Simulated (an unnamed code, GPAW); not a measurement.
# TiO2 (model structure): what the settings do to the optical spectrum, part 2 of 2

Settings are changed, step by step, from a base run on TiO2 (model structure). The cell was made here by substitution or stacking, whether or not such a phase is known. The cell is first relaxed with the unnamed code.

GPAW 26.7.0; DFT, LDA, plane-wave PAW (GPAW data sets), scalar-relativistic, RPA, optical limit.

So far. Step 6 (Scissors of 0.5 eV): The static polarisability goes from 1.97 to 1.81 Å and the strongest peak goes from 7.65 to 8.14 eV. Step 9 (Fewer bands): The static polarisability goes from 1.97 to 1.85 Å.

**11. Dielectric function on the coarser mesh, 18×18×1**

The spectrum is a sum over the zone, so the mesh is the first thing to converge.

This step: DFT, LDA, plane-wave PAW (GPAW data sets), scalar-relativistic, RPA, optical limit (GPAW 26.7.0).

df.py reads:

```python
from gpaw.response.df import DielectricFunction

df = DielectricFunction('full.gpw', frequencies={'type': 'nonlinear', 'domega0': 0.03, 'omega2': 8},
                        ecut=30,
                        eta=0.15,
                        nbands=42,
                        truncation='2D',
                        txt='df.txt')
for direction in ['x']:
    df.get_polarizability(xc='RPA', direction=direction, filename=f'df_{direction}.csv')
```

Command:

```sh
OMP_NUM_THREADS=1 python df.py
```

This step gave:

```
static polarisability along x : 1.97 Å
```

The sum runs over mesh points 0.14 Å⁻¹ apart with no interpolation, so peaks are partly noise of the mesh and static values carry its error.

The absorbance of the free sheet has structure finer than the step of the table below, so its rows give means over 0.5 eV, whole bins alone (the curve runs from 0 to 20.6 eV). Peaks (eV: height): base run 4.65: 8.61, 7.67: 13.7, 10.45: 5.36, 19.81: 6.76; dielectric function on the coarser mesh, 18×18×1 4.65: 8.50, 7.55: 13.7, 10.45: 5.42, 19.81: 6.73.

The runs together. The absorbance of the free sheet by photon energy; means over each step:

```
photon energy (eV)  base run (%)  dielectric function on the coarser mesh, 18×18×1 (%)
               0.5       0.00382                                               0.00382
               1.0        0.0158                                                0.0158
               1.5        0.0415                                                0.0415
               2.0        0.0987                                                0.0988
               2.5         0.281                                                 0.281
               3.0          1.56                                                  1.57
               3.5          3.81                                                  3.79
               4.0          5.05                                                  5.05
               4.5          7.53                                                  7.51
               5.0          7.32                                                  7.33
               5.5          6.54                                                  6.55
               6.0          6.85                                                  6.86
               6.5          10.5                                                  10.5
               7.0          11.7                                                  11.7
               7.5          13.3                                                  13.3
               8.0          10.9                                                  10.9
               8.5          9.40                                                  9.40
               9.0          5.48                                                  5.49
               9.5          4.80                                                  4.81
              10.0          3.68                                                  3.67
              10.5          4.64                                                  4.67
              11.0          2.48                                                  2.45
              11.5          1.45                                                  1.48
              12.0          1.27                                                  1.27
              12.5          1.64                                                  1.59
              13.0          1.78                                                  1.84
              13.5          1.96                                                  1.90
              14.0          2.38                                                  2.44
              14.5          2.84                                                  2.81
              15.0          3.30                                                  3.23
              15.5          3.98                                                  4.07
              16.0          4.11                                                  4.06
              16.5          4.07                                                  4.07
              17.0          4.46                                                  4.49
              17.5          4.81                                                  4.79
              18.0          5.04                                                  5.04
              18.5          5.49                                                  5.47
              19.0          5.54                                                  5.57
              19.5          5.96                                                  5.96
              20.0          6.42                                                  6.41
```

The static polarisability stays at 1.97 Å.

**12. Runs side by side**

Missteps, static runs and runs along another axis are left out of this table.

The runs compared:

```
no.                                                                 run  static polarisability along x (Å)
  1                                            dielectric function, RPA                              1.970
  2                                                  scissors of 0.5 eV                              1.814
  3                                                         fewer bands                              1.846
  4  dielectric function on the coarser mesh, 18×18×1 (k not converged)                               1.97
```

**13. Summary of results**

| Item | Value |
| --- | --- |
| static polarisability along x | 1.97 Å |
| strongest absorbance peak | 7.65 eV |
| peak absorbance | 13.8 % |

**Reading.** The static polarisability, missteps apart, moves most in “scissors of 0.5 eV” (-8 %) and “fewer bands” (-6 %). It changes by under 1 % in “dielectric function on the coarser mesh, 18×18×1”. In the base run the highest peak of the absorbance is 13.8 % of normally incident light, at 7.65 eV (E ∥ x, up to 21 eV). Across the runs of step 12 the static polarisability along x runs from 1.81 Å (scissors of 0.5 eV) to 1.97 Å (dielectric function, RPA). Excitons and phonon-assisted transitions are missing; LDA gaps are as a rule too small, which pulls the onset down and the polarisability up. The sum runs over mesh points, so small or evenly spaced maxima can still be ripples of the mesh. The curves end at 21 eV, about where the summed bands run out. GPAW gives the polarisability directly, with the Coulomb interaction cut off across the sheet. In this version of GPAW the matrix elements of the optical limit are incomplete, which can lower ε − 1 by up to a tenth where first-row anions or d states rule, and shift it by more in d metals.

[Machine, clock and banner lines and Python warnings are left out of the logs.]

[Logs are printed without paths, hosts, clocks, repeated set-up lines and the standing remarks that a program may print on its own settings, such as how far it seeks lower states.]

[Hosts, paths, dates, database ids (printed as entryN), source tags and the programs' standing remarks are cut or masked in the printed files.]
